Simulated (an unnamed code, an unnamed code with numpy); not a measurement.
## KTaO3: Seebeck coefficient, 600 K against p-type doping, fitted and tested on a withheld row

System: KTaO3, 1 K, 1 Ta and 3 O in the cell, space group Pm-3m. Cell as run: a = 3.984, b = 3.984, c = 3.984 Å, angles 90.0, 90.0, 90.0°, 5 atoms. From the study “Band extrema and thermoelectric coefficients of KTaO3”.

Method: DFT PBEsol, scalar-relativistic, plane waves, PAW; PAW set soft_1 (unnamed code). Settings shared by all rows: cutoff 600 eV. The valence top is 3-fold degenerate, so holes have several branches whose masses depend on direction. Spin–orbit coupling, left out here, would split a branch off, which lowers the hole density of states and the p-type Seebeck coefficient. Semilocal functionals usually give gaps that are too small, and light masses that are too light along with them. Spin–orbit coupling is left out, which can shift and split bands of the heavier elements.

Boltzmann transport in rigid bands with a constant relaxation time, without phonon drag. Mean of the diagonal.

Results; the value marked ? is withheld:

| p-type doping (cm⁻³) | Seebeck coefficient, 600 K (μV/K) |
| --- | --- |
| 1.000e17 | 1018.5 |
| 1.000e18 | 820.1 |
| 3.000e18 | 725.4 |
| 1.000e19 | 621.6 |
| 3.000e19 | ? |
| 1.000e20 | 423.3 |
| 3.000e20 | 328.9 |
| 1.000e21 | 225.9 |

What Seebeck coefficient, 600 K should the row at p-type doping = 3.000e19 cm⁻³ hold? Fit a suitable law to the other rows.

**Law.** For a non-degenerate semiconductor the Seebeck coefficient moves by (k/e) ln 10 = 198 μV/K for each decade of carriers, a straight line in log10 n. Only rows with |S| over 200 μV/K (a picked bound, near the onset of degeneracy) and past any maximum of |S| are used. In symbols, S = c0 + c1 log10 n, with Seebeck coefficient, 600 K in μV/K.

**Fit.** Least squares on 7 rows: the means are 19.1363 for log10 n and 594.814 for the value; the sums about the means are Sxx = 12.325 and Sxy = -2443.05. So c1 = Sxy/Sxx = -198.219 and c0 = 594.814 − c1 × 19.1363 = 4387.98.

| p-type doping (cm⁻³) | log10 n | computed | fit | computed − fit |
| --- | --- | --- | --- | --- |
| 1.000e17 | 17 | 1018.5 | 1018.26 | 0.24 |
| 1.000e18 | 18 | 820.1 | 820.04 | 0.06 |
| 3.000e18 | 18.477 | 725.4 | 725.49 | -0.09 |
| 1.000e19 | 19 | 621.6 | 621.82 | -0.22 |
| 1.000e20 | 20 | 423.3 | 423.60 | -0.30 |
| 3.000e20 | 20.477 | 328.9 | 329.05 | -0.15 |
| 1.000e21 | 21 | 225.9 | 225.38 | 0.52 |

The slope is -198 μV/K a decade, 100 % of the non-degenerate 198.

**Prediction.** At p-type doping = 3.000e19 cm⁻³, log10 n = 19.477, so the law predicts 527.27 μV/K. The computed value is 527.0 μV/K, 0.27 below the prediction (0.1 % of it). The row lies between fitted rows, so this is an interpolation. The miss is about equal to the rms residual of the fit, 0.27.

Measured cost of this study's runs, whether or not they are used above (unnamed code, PBEsol, KTaO3, 5 atoms, cutoff 600 eV), all on 4 threads of Arm Neoverse V2, shared host:

| run | k-mesh | dense mesh | runs | wall time |
| --- | --- | --- | --- | --- |
| SCF | 4×4×4 | – | 1 | 0.6 s |
| cell relaxation | 6×6×6 | – | 2 | 1.8 to 2.9 s each |
| SCF, dense-mesh levels and bands, from a saved state | 6×6×6 | 12×12×12 | 1 | 2.9 s |
| SCF and states at listed k-points, from a saved state | 6×6×6 | – | 1 | 2.8 s |

Each time is that of one step. Some steps read the files of earlier runs, which need not all be listed here.

[Hosts, paths, dates, database ids (printed as entryN), source tags and the programs' standing remarks are cut or masked in the printed files.]
